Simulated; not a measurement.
## CuO (Tenorite): parallel and opposed starts: cost of one run

PBEsol with U = 6 eV on Cu d; plane-wave spin-polarised DFT, collinear, PAW, self-consistent single point; PAW set soft_1. The cell holds 8 atoms.

The same order again, its shells started from the orbital state of the lowest run.

Contents of input.yaml:

```yaml
crystal:
  lattice:
    - [4.6837, -3.4226, 0.0]
    - [4.6837, 0.0, 0.0]
    - [1.4918225732, -1.7113, 5.0578693947]
  atoms:
    - { symbol: Cu, position: [0.75, 0.5, 0.0], spin: 1.0 }
    - { symbol: Cu, position: [0.25, 0.5, 0.0], spin: -1.0 }
    - { symbol: Cu, position: [0.0, 0.0, 0.5], spin: 1.0 }
    - { symbol: Cu, position: [0.5, 0.0, 0.5], spin: -1.0 }
    - { symbol: O, position: [0.9566, 0.4184, 0.25] }
    - { symbol: O, position: [0.4566, 0.4184, 0.25] }
    - { symbol: O, position: [0.5434, 0.5816, 0.75] }
    - { symbol: O, position: [0.0434, 0.5816, 0.75] }
magnetization:
  spin_polarized: true
kpoints:
  mp_grid: { grid: [10, 10, 10] }
hamiltonian:
  xc: pbesol
  hubbard:
    occupation_matrices:
      a0_more:
        matrix:
          - [0.9963, -0.0007, -0.0014, -0.0017, 0.0035]
          - [-0.0007, 0.9895, 0.0065, -0.0026, 0.0029]
          - [-0.0014, 0.0065, 0.9894, 0.0011, 0.0037]
          - [-0.0017, -0.0026, 0.0011, 0.9955, 0.0026]
          - [0.0035, 0.0029, 0.0037, 0.0026, 0.9875]
      a0_less:
        matrix:
          - [0.9958, 0.0031, -0.0044, 0.0013, 0.0046]
          - [0.0031, 0.6957, 0.2205, -0.0999, -0.0307]
          - [-0.0044, 0.2205, 0.834, 0.0719, 0.0281]
          - [0.0013, -0.0999, 0.0719, 0.9634, -0.0086]
          - [0.0046, -0.0307, 0.0281, -0.0086, 0.983]
      a1_more:
        matrix:
          - [0.9963, -0.0007, 0.0014, -0.0017, -0.0035]
          - [-0.0007, 0.9895, -0.0065, -0.0026, -0.0029]
          - [0.0014, -0.0065, 0.9894, -0.0011, 0.0037]
          - [-0.0017, -0.0026, -0.0011, 0.9955, -0.0026]
          - [-0.0035, -0.0029, 0.0037, -0.0026, 0.9875]
      a1_less:
        matrix:
          - [0.9958, 0.0031, 0.0044, 0.0013, -0.0046]
          - [0.0031, 0.6957, -0.2205, -0.0999, 0.0307]
          - [0.0044, -0.2205, 0.834, -0.0719, 0.0281]
          - [0.0013, -0.0999, -0.0719, 0.9634, 0.0086]
          - [-0.0046, 0.0307, 0.0281, 0.0086, 0.983]
    sites:
      - { site: 0, l: d, u_eff: 6.0, starting_ns: [{ spin: up, occupation_matrix: a0_more }, { spin: down, occupation_matrix: a0_less }] }
      - { site: 1, l: d, u_eff: 6.0, starting_ns: [{ spin: up, occupation_matrix: a0_less }, { spin: down, occupation_matrix: a0_more }] }
      - { site: 2, l: d, u_eff: 6.0, starting_ns: [{ spin: up, occupation_matrix: a1_more }, { spin: down, occupation_matrix: a1_less }] }
      - { site: 3, l: d, u_eff: 6.0, starting_ns: [{ spin: up, occupation_matrix: a1_less }, { spin: down, occupation_matrix: a1_more }] }
    projectors: ortho-atomic
  pseudopotentials: { kind: paw, paw: { folder: soft_1 }, xc_functional: pbe }
scf:
  occupations: { method: fermi_dirac, width: 0.05 }
  lower_state_search: "off"
checkpoint:
  write: ground.run
  compress: false
  write_wavefunctions: false
  write_every: 100000
```

Started as:

```sh
$ dft run input.yaml --threads 4 --pin off --max-ram 8192MiB --backend cpu --events-out ev --progress --plain --runs-dir out
```

The cutoff in use is 420 eV. For reference, a run of the same kind (4 atoms, 172 k-points, 32 bands, 787 plane waves and two spins; 38 SCF cycles) took 21 s and 0.65 GiB on the same hardware.

What time and memory should one allow on 4 threads of Arm Neoverse V1, shared host?

A cutoff of 420 eV is a sphere of radius 10.5 Å⁻¹, so a cell of 81 Å³ holds about V·G³/6π² = 1,585 plane waves. Symmetry cuts the 10×10×10 mesh from 1000 to 282 points. The run has 282 k-points, 63 bands, 1,589 plane waves and two spins. Taking the work of a cycle as k-points × spins × bands × plane waves, that is 6.5 times the reference, or 2.3 min at the reference's 38 cycles. The run needed 20 SCF cycles, which makes it about 72 s. One copy of the wavefunctions takes 0.84 GiB at 16 bytes a coefficient, against 0.13 GiB in the reference; grids, projectors and work arrays come on top. Measured: about 82 s, with a peak of 1.9 GiB. The estimate holds within 25 %.

[Logs and program files are shortened in this print: banners, set-up blocks, solver, clock and traceback lines can be left out without a mark of their own.]

[Logs are printed without paths, hosts, clocks, repeated set-up lines and the standing remarks that a program may print on its own settings, such as how far it seeks lower states.]

[Hosts, paths, dates, database ids (printed as entryN), source tags and the programs' standing remarks are cut or masked in the printed files.]

[Where a cell is said to come from a database of computed structures, the database is the Materials Project.]
